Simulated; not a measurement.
# Sr3SnO (model cell, started as antiperovskite): relaxing the cell for a phonon run

Task: relax Sr3SnO (model cell, started as antiperovskite) tightly.

Main program and level: unnamed code; DFT PBEsol, scalar-relativistic, plane waves, PAW; PAW set soft_1.

**What experiment says.**

“Negative ionic states of tin in the oxide superconductor Sr3-xSnO revealed by M"ossbauer spectroscopy” (2019, arxiv:1911.12934) quotes from earlier work for Sr3SnO, cubic antiperovskite (bulk crystal): lattice constant a (a, literature value used to index the pattern) 0.513767 ± 6e-06 nm [literature value used to index the pattern].

**1. The structure**

Symmetry: Pm-3m, No. 221, cubic system. Conventional cell: a = 5.263 Å, b = 5.263 Å, c = 5.263 Å, α = 90.00°, β = 90.00°, γ = 90.00°. Sn has 12 Sr at 3.72 Å nearest. Nearest to O lie 6 Sr at 2.63 Å. Nearest to Sr lie 2 O at 2.63 Å. Farther neighbours and most contacts between anions are not listed.

**2. Probe on a coarse mesh**

First a cheap look: the gap decides the mesh and the occupations, the pressure tells how far the cell has to move.

Contents of input.yaml:

```yaml
crystal:
  lattice:
    - [5.2632, 0.0, 0.0]
    - [0.0, 5.2632, 0.0]
    - [0.0, 0.0, 5.2632]
  atoms:
    - { symbol: Sn, position: [0.0, 0.0, 0.0] }
    - { symbol: O, position: [0.5, 0.5, 0.5] }
    - { symbol: Sr, position: [0.5, 0.5, 0.0] }
    - { symbol: Sr, position: [0.5, 0.0, 0.5] }
    - { symbol: Sr, position: [0.0, 0.5, 0.5] }
kpoints:
  mp_grid: { grid: [4, 4, 4] }
hamiltonian:
  xc: pbesol
  pseudopotentials: { kind: paw, paw: { folder: soft_1 }, xc_functional: pbe }
scf:
  occupations: { method: gaussian, width: 0.1 }
output:
  forces: true
  stress: true
  eigenvalues: true
```

Launch:

```
> dft run input.yaml --threads 4 --pin off --max-ram 16384MiB --backend cpu --events-out ev --progress --plain --runs-dir out
```

Numbers of over 12 decimals in the logs are rounded to 6 here.

Output:

```text
Engine: dft, aarch64-unknown-linux-gnu
Pseudopotentials: kind: paw
Pseudopotential: Sn, paw, valence charge 14, recommended cutoff 420 eV (normal), soft_1/Sn.paw
Pseudopotential: O, paw, valence charge 6, recommended cutoff 420 eV (normal), soft_1/O.paw
Pseudopotential: Sr, paw, valence charge 10, recommended cutoff 420 eV (normal), soft_1/Sr.paw
Functional definition: PBEsol
[...]
k-point 0: bands = [... 21 lower, 5.0014, 8.3451, 8.3451, 8.4863, 8.4863, 8.4863, 9.0986, 9.0986, ... 1 higher]
  k-point 1: bands = [... 21 lower, 4.9460, 6.5579, 7.9433, 7.9433, 8.8079, 9.2127, 9.2931, 10.0884, ... 1 higher]
  k-point 2: bands = [... 21 lower, 4.8934, 5.6609, 7.6754, 7.6754, 9.5413, 9.5739, 10.3083, 10.7307, ... 1 higher]
  k-point 9: bands = [... 21 lower, 3.7723, 7.3689, 7.3689, 7.3689, 9.2180, 9.2180, 9.2180, 11.1862, ... 1 higher]
[key lines of the parts left out:]
SCF converged after 10 iterations
Free energy (F): -16992.495369 eV
Fermi energy:    8.462104 eV
P = ⅓ Tr σ = -3.9601 GPa (-39.601 kbar)
```

Elapsed: 1.2 s, on 4 threads of Arm Neoverse V1, shared host; peak memory 0.42 GiB; 4.2 s of CPU time.

This step gave:

| Quantity | Value |
| --- | --- |
| pressure | -3.960 GPa |
| volume per atom | 29.16 Å³ |
| gap on the k-mesh | 0 eV |

The coarse mesh shows no gap and a pressure of -4.0 GPa.

**3. Relaxation**

Harmonic phonons are second derivatives at a point where the forces vanish, and they are wanted at zero stress, so atoms and cell are relaxed first.

input.yaml, as its differences from that of step 2:

```diff
@@ -12,3 +12,3 @@
 kpoints:
-  mp_grid: { grid: [4, 4, 4] }
+  mp_grid: { grid: [8, 8, 8] }
 hamiltonian:
@@ -22 +22,6 @@
   eigenvalues: true
+relax:
+  adjacent_minimum: "off"
+  f_tol: 0.005
+  max_steps: 80
+  cell: { stress_tol: 0.05 }
```

Output:

```text
[...]
Crystal: 5 atoms, lattice volume = 145.797 Å³
Basis set: ecut = 420 eV, 2897 PW (Γ), exchange–correlation on 72×72×72 points (8 copies of the dense FFT grid, shifted against one another)
Bands: 30, of which v1, the nominal top of the filled ones, is band 25 counted from 1 (24 counted from 0)
Symmetry: 48 space group operations
[...]
k-points: 35 of 512
[...]
SCF iter   1: F=—  HF=-16995.771472 eV  |F-HF|=—  |Δ(HF+E_count)|=         —  Δρ=1.11e-1  dr2=2.01e1  ethr=3.10e-3  ⟨swp⟩=10.4  Hψ=6390  notcnv=0
[...]
SCF iter   8: F=-16992.538584 eV  HF=-16992.538584 eV  |F-HF|=1.07e-8  |Δ(HF+E_count)|=   1.90e-8  Δρ=5.70e-6  dr2=3.83e-8  ethr=2.00e-10  ⟨swp⟩=15.3  Hψ=6228  notcnv=0
SCF 1 converged in 8 iterations: F = -16992.538584 eV  dr2 = 3.83e-8
[...]
relax step   1: F+E_penalty+E_count = -16992.53858355 eV  Δ(F+E_penalty+E_count) = +0.000e0 eV  max|allowed force component| = 3.466e-29 eV/Å  Δτ_max = 0.0000 Å  P = -3.891 GPa  Ω = 145.797 Å³  (8 SCF iters, dr2 threshold 1.00e-7 eV, accepted)
Crystal: 5 atoms, lattice volume = 126.585 Å³
Basis set: ecut = 420 eV, 2517 PW (Γ), exchange–correlation on 72×72×72 points (8 copies of the dense FFT grid, shifted against one another)
[...]
iter 1 solved again at ethr=5.52e-5 eV; its pass at ethr=3.10e-3 eV (dr2=2.76e-2 eV) is discarded
[...]
SCF iter   7: F=-16992.687905 eV  HF=-16992.687905 eV  |F-HF|=2.70e-7  |Δ(HF+E_count)|=   1.46e-6  Δρ=1.37e-5  dr2=4.74e-7  ethr=1.00e-9  ⟨swp⟩=6.1  Hψ=5959  notcnv=0
SCF 2 converged in 7 iterations: F = -16992.687905 eV  dr2 = 4.74e-7
relax step   2: F+E_penalty+E_count = -16992.68790502 eV  Δ(F+E_penalty+E_count) = -1.493e-1 eV  max|allowed force component| = 5.180e-30 eV/Å  Δτ_max = 0.0000 Å  P = +2.311 GPa  Ω = 126.585 Å³  energy of the carried Pulay correction = +7.385e-3 eV  (7 SCF iters, dr2 threshold 5.00e-7 eV, accepted)
Crystal: 5 atoms, lattice volume = 133.121 Å³
Basis set: ecut = 420 eV, 2553 PW (Γ), exchange–correlation on 72×72×72 points (8 copies of the dense FFT grid, shifted against one another)
[...]
SCF iter   6: F=-16992.722887 eV  HF=-16992.722887 eV  |F-HF|=3.38e-8  |Δ(HF+E_count)|=   5.24e-7  Δρ=9.79e-6  dr2=1.35e-7  ethr=1.00e-9  ⟨swp⟩=6.1  Hψ=5577  notcnv=0
SCF 3 converged in 6 iterations: F = -16992.722887 eV  dr2 = 1.35e-7
relax step   3: F+E_penalty+E_count = -16992.72288662 eV  Δ(F+E_penalty+E_count) = -3.498e-2 eV  max|allowed force component| = 2.577e-29 eV/Å  Δτ_max = 0.0000 Å  P = -0.350 GPa  Ω = 133.121 Å³  energy of the carried Pulay correction = +4.758e-3 eV  (6 SCF iters, dr2 threshold 5.00e-7 eV, accepted)
[...]
relax step   4: F+E_penalty+E_count = -16992.72429667 eV  Δ(F+E_penalty+E_count) = -1.410e-3 eV  max|allowed force component| = 2.281e-30 eV/Å  Δτ_max = 0.0000 Å  P = -0.025 GPa  Ω = 132.222 Å³  energy of the carried Pulay correction = +5.112e-3 eV  (5 SCF iters, dr2 threshold 3.06e-7 eV, accepted)
[...]
relax step   5: F+E_penalty+E_count = -16992.72113234 eV  Δ(F+E_penalty+E_count) = +3.164e-3 eV  max|allowed force component| = 5.680e-30 eV/Å  Δτ_max = 0.0000 Å  P = -0.067 GPa  Ω = 132.222 Å³  stress off target by 6.74e-2 GPa  SCF on the basis re-selected at this cell (its energy is not comparable with the rows above)  (6 SCF iters)
[...]
relax step   6: F+E_penalty+E_count = -16992.72124318 eV  Δ(F+E_penalty+E_count) = -1.108e-4 eV  max|allowed force component| = 5.778e-30 eV/Å  Δτ_max = 0.0000 Å  P = -0.002 GPa  Ω = 132.046 Å³  energy of the carried Pulay correction = +7.266e-5 eV  (5 SCF iters, dr2 threshold 1.14e-8 eV, accepted)
[...]
SCF iter   1: F=—  HF=-16992.721333 eV  |F-HF|=—  |Δ(HF+E_count)|=         —  Δρ=5.49e-6  dr2=1.10e-8  ethr=1.16e-6  ⟨swp⟩=4.1  Hψ=9389  notcnv=0
eigensolver tolerance schedule: the retry pair's looser diagonalisation over-reported the residual by 52730.64 of it (diagonalisation noise at an unbounded share of the residual, at the tolerance the schedule requests for it); recorded, not acted on — ethr = c·dr2/N_el stays at c = 1.0e-1
[...]
SCF iter   2: F=—  HF=-16992.721171 eV  |F-HF|=—  |Δ(HF+E_count)|=   1.62e-4  Δρ=2.28e-6  dr2=2.13e-9  ethr=2.20e-11  ⟨swp⟩=4.6  Hψ=3497  notcnv=0
[...]
SCF iter   5: F=-16992.721171 eV  HF=-16992.721171 eV  |F-HF|=0.00e0  |Δ(HF+E_count)|=  2.55e-11  Δρ=5.81e-8  dr2=3.99e-12  ethr=1.00e-12  ⟨swp⟩=5.3  Hψ=4784  notcnv=0
SCF 7 converged in 5 iterations: F = -16992.721171 eV  dr2 = 3.99e-12
relax step   7: F+E_penalty+E_count = -16992.72117083 eV  Δ(F+E_penalty+E_count) = +7.235e-5 eV  max|allowed force component| = 9.309e-30 eV/Å  Δτ_max = 0.0000 Å  P = -0.003 GPa  Ω = 132.046 Å³  stress off target by 2.51e-3 GPa  SCF on the basis re-selected at this cell (its energy is not comparable with the rows above)  (5 SCF iters)
[...]
SCF converged after 5 iterations
Free energy (F): -16992.721171 eV
[...]
Internal energy: -16992.720088 eV  (E = F + TS)
E sigma→0 (E₀):  -16992.720629 eV
Entropy (-TS):   -0.001083 eV (-0.217 meV/atom)
Fermi energy:    9.426547 eV
[...]
--- Stress (GPa, compression-positive) ---
       -0.002511      -0.000000       0.000000
       -0.000000      -0.002511       0.000000
        0.000000       0.000000      -0.002511
  P = ⅓ Tr σ = -0.0025 GPa (-0.025 kbar)
--- Band table (eV; the first three rows and the last of 35) ---
  k-point 0: bands = [... 21 lower, 5.9764, 9.3261, 9.3261, 9.6377, 9.6377, 9.6377, 10.0561, 10.0561, ... 1 higher]
  k-point 1: bands = [... 21 lower, 5.9560, 8.5283, 9.3180, 9.3180, 9.4603, 10.0040, 10.1114, 10.4965, ... 1 higher]
  k-point 2: bands = [... 21 lower, 5.9085, 7.5658, 8.9702, 8.9702, 9.8380, 10.2641, 10.4618, 11.2089, ... 1 higher]
  k-point 34: bands = [... 21 lower, 4.4910, 8.4793, 8.4793, 8.4793, 10.3823, 10.3823, 10.3823, 12.3631, ... 1 higher]
--- Relaxed structure (5 steps of the walk, 5 accepted, 2 SCFs on fresh bases) ---
  F+E_penalty+E_count = -16992.72117083 eV   max|allowed force component| = 9.309e-30 eV/Å   (the final SCF, on the basis selected at the relaxed cell)
  cell:  # Å, volume = 132.0461 Å³
    - [5.092236, 0, 0]
    - [0, 5.092236, 0]
    - [0, 0, 5.092236]
  atoms:
    - { symbol: Sn, position: [0, 0, 0] }
    - { symbol: O, position: [0.5, 0.5, 0.5] }
    - { symbol: Sr, position: [0.5, 0.5, 0] }
    - { symbol: Sr, position: [0.5, 0, 0.5] }
    - { symbol: Sr, position: [0, 0.5, 0.5] }
```

Wall time 18 s (4 threads); peak memory 0.51 GiB; 68 s of CPU time.

Relaxation path:

```csv
step,energy less that of the first step (eV),largest force component (eV/Å),pressure (GPa),volume (Å³)
1,0.0000,0.0000,-3.89,145.80
2,-0.1493,0.0000,2.31,126.58
3,-0.1843,0.0000,-0.35,133.12
4,-0.1857,0.0000,-0.02,132.22
5*,-0.1825,0.0000,-0.07,132.22
6,-0.1827,0.0000,0.00,132.05
7*,-0.1826,0.0000,0.00,132.05
```

Relaxation steps marked * repeat the geometry before them on a plane-wave basis chosen anew for their cell, so energy and pressure can jump there.

Forces are held to the 48 operations that the run works with; a distortion that breaks them can't arise in this run.

```csv
"conventional cell, symmetrised",before,after,change
a (Å),5.263,5.092,-3.2 %
b (Å),5.263,5.092,-3.2 %
c (Å),5.263,5.092,-3.2 %
volume (Å³/atom),29.16,26.41,-9.4 %
```

Final coordinates:

```
Sn O Sr
1.0
     5.09224    0.00000    0.00000
     0.00000    5.09224    0.00000
     0.00000    0.00000    5.09224
Sn O Sr
1 1 3
Direct
  0.00000 0.00000 0.00000
  0.50000 0.50000 0.50000
  0.50000 0.50000 0.00000
  0.50000 0.00000 0.50000
  0.00000 0.50000 0.50000
```

This step gave:

```
pressure        : -0.002511 GPa
volume per atom : 26.41 Å³
```

In this step the volume went from 29.16 to 26.41 Å³/atom.

**4. Relaxation**

The relaxation is repeated from its end on the same settings, as a check that it has come to rest.

input.yaml, as its differences from that of step 3:

```diff
@@ -2,5 +2,5 @@
   lattice:
-    - [5.2632, 0.0, 0.0]
-    - [0.0, 5.2632, 0.0]
-    - [0.0, 0.0, 5.2632]
+    - [5.0922358526, 0.0, 0.0]
+    - [0.0, 5.0922358526, 0.0]
+    - [0.0, 0.0, 5.0922358526]
   atoms:
@@ -22,2 +22,6 @@
   eigenvalues: true
+  write_density: true
+  write_potential: true
+  elf: true
+  volumetric_format: npy
 relax:
```

Output:

```text
[...]
Crystal: 5 atoms, lattice volume = 132.046 Å³
Basis set: ecut = 420 eV, 2553 PW (Γ), exchange–correlation on 72×72×72 points (8 copies of the dense FFT grid, shifted against one another)
Bands: 30, of which v1, the nominal top of the filled ones, is band 25 counted from 1 (24 counted from 0)
[... 1 set-up line as in the run before ...]
[...]
k-points: 35 of 512
[...]
--- Relaxed structure (1 steps of the walk, 1 accepted, 1 SCFs on fresh bases) ---
[...]
cell:  # Å, volume = 132.0461 Å³
    - [5.0922358526, 0.0, 0.0]
    - [0.0, 5.0922358526, 0.0]
    - [0.0, 0.0, 5.0922358526]
  atoms:
    - { symbol: Sn, position: [0.0, 0.0, 0.0] }
    - { symbol: O, position: [0.5, 0.5, 0.5] }
    - { symbol: Sr, position: [0.5, 0.5, 0.0] }
    - { symbol: Sr, position: [0.5, 0.0, 0.5] }
    - { symbol: Sr, position: [0.0, 0.5, 0.5] }
[key lines of the parts left out:]
SCF converged after 4 iterations
Free energy (F): -16992.721171 eV
Fermi energy:    9.426547 eV
P = ⅓ Tr σ = -0.0025 GPa (-0.025 kbar)
```

Wall time 6.2 s (4 threads); peak memory 0.5 GiB.

Little changed from the start: no atom moved by 0.005 Å and no cell edge by 0.1 %.

This step gave:

```
pressure : -0.002507 GPa
```

ELF in the ac plane at fractional y = 0.500, with atoms of O and Sr within 0.2 Å of it. It is the smooth field of the valence electrons, not physical close to the nuclei.

Ten even steps from '0' (0.03) to '9' (0.83), each cell a mean:
```
32016964893012
11003899961001
00000255410000
42000122110013
98402678741169
79814999971498
07924974982594
48824987972596
99613899961289
75101344420036
10000122100001
00001689840000
22005987982012
32017940794013
```
Columns run along a (5.1 Å), rows up along c (5.1 Å). Atoms in or near the plane, at fractional coordinates: O at (0.50, 0.50), Sr at (0.50, 0.00), Sr at (0.00, 0.50).

Valence density in the ac plane at fractional y = 0.500, with atoms of O and Sr within 0.2 Å of it. It is the smooth field of the valence electrons, not physical close to the nuclei.

Ten even steps from '0' (0.0 e/Å³) to '9' (7.5 e/Å³), each cell a mean:
```
00000233310000
00000122100000
00000000000000
00000000000000
11000001000001
32100134200013
23100279410023
33100157300023
21000012100012
00000000000000
00000000000000
00000011100000
00000133210000
00000232310000
```
Columns run along a (5.1 Å), rows up along c (5.1 Å). Atoms in or near the plane, at fractional coordinates: O at (0.50, 0.50), Sr at (0.50, 0.00), Sr at (0.00, 0.50).

Electrostatic potential energy in the ac plane at fractional y = 0.500, with atoms of O and Sr within 0.2 Å of it. With pseudopotentials it is smooth inside the atoms' cores, unlike the true potential.

Ten even steps from '0' (-138 eV) to '9' (12 eV), each cell a mean:
```
99999610389999
99999865789999
99999998999999
99999999999999
78999999999988
25899987899973
02799876799850
03899977899961
57899998999986
89999999999999
99999999999999
99999887899999
99999732589999
99998500279999
```
Columns run along a (5.1 Å; values clipped at the 3rd and 97th percentile), rows up along c (5.1 Å). Atoms in or near the plane, at fractional coordinates: O at (0.50, 0.50), Sr at (0.50, 0.00), Sr at (0.00, 0.50).

In this step the volume went from 26.41 to 26.41 Å³/atom.

**5. Tight relaxation**

Phonons need a cell at rest on their own settings, so the relaxation is repeated with tight tolerances on forces and stress on the k mesh and occupations of the first response run.

input.yaml, the sections that differ from step 4:

```yaml
scf:
  occupations: { method: methfessel_paxton, width: 0.2 }
output:
  forces: true
  stress: true
  eigenvalues: true
relax:
  adjacent_minimum: "off"
  f_tol: 0.001
  max_steps: 60
  cell: { stress_tol: 0.01 }
# crystal, kpoints, hamiltonian: as in step 4
```

Output:

```text
[...]
Crystal: 5 atoms, lattice volume = 132.046 Å³
Basis set: ecut = 420 eV, 2553 PW (Γ), exchange–correlation on 72×72×72 points (8 copies of the dense FFT grid, shifted against one another)
Bands: 30, of which v1, the nominal top of the filled ones, is band 25 counted from 1 (24 counted from 0)
[... 1 set-up line as in the run before ...]
[...]
k-points: 35 of 512
[...]
--- Relaxed structure (1 steps of the walk, 1 accepted, 1 SCFs on fresh bases) ---
[...]
cell:  # Å, volume = 132.0461 Å³
    - [5.0922358526, 0.0, 0.0]
    - [0.0, 5.0922358526, 0.0]
    - [0.0, 0.0, 5.0922358526]
  atoms:
    - { symbol: Sn, position: [0.0, 0.0, 0.0] }
    - { symbol: O, position: [0.5, 0.5, 0.5] }
    - { symbol: Sr, position: [0.5, 0.5, 0.0] }
    - { symbol: Sr, position: [0.5, 0.0, 0.5] }
    - { symbol: Sr, position: [0.0, 0.5, 0.5] }
[key lines of the parts left out:]
SCF converged after 8 iterations
Free energy (F): -16992.720518 eV
Fermi energy:    9.435821 eV
P = ⅓ Tr σ = -0.0039 GPa (-0.039 kbar)
```

Elapsed: 5.9 s, on 4 threads; peak memory 0.49 GiB.

Little changed from the start: no atom moved by 0.005 Å and no cell edge by 0.1 %.

This step gave:

- pressure: -0.003875 GPa

The forces vanish by symmetry and the pressure is -0.004 GPa, within the tolerances set. The cell now holds 26.41 Å³/atom.

**6. What came out**

| Property | Result |
| --- | --- |
| space group after relaxation (within 0.01 Å) | Pm-3m |
| lattice constant a | 5.092 Å |
| lattice constant b | 5.092 Å |
| lattice constant c | 5.092 Å |
| volume per atom | 26.4 Å³ |

In words: The forces vanish by symmetry and the pressure is -0.004 GPa, within the tolerances set. The cell now holds 26.41 Å³/atom. The relaxation keeps the symmetry of its start, so it says nothing on stability against lower symmetry. Spin-orbit coupling is left out, which can matter for the heavy elements here. The PAW files were made for PBE and serve the other functionals too. The starting cell was built on a prototype and not taken from a measurement, so the phase need not exist.

Comparison with the measured values:

```
              quantity  measured  PBEsol, PAW; PAW set soft_1
lattice constant a (Å)     5.138               5.092 (-0.9 %)
```

Measured values from arxiv:1911.12934 (2019).

**Verdict.** The lattice constant a is off by -0.9 %: fair agreement. The grades are ours: good and fair within 0.7 and 1.5 % for the lattice constant a. For lattice constants the calculation has a static lattice, without zero-point motion or thermal expansion.

[Logs are printed without paths, hosts, clocks, repeated set-up lines and the standing remarks that a program may print on its own settings, such as how far it seeks lower states.]

[Hosts, paths, dates, database ids (printed as entryN), source tags and the programs' standing remarks are cut or masked in the printed files.]
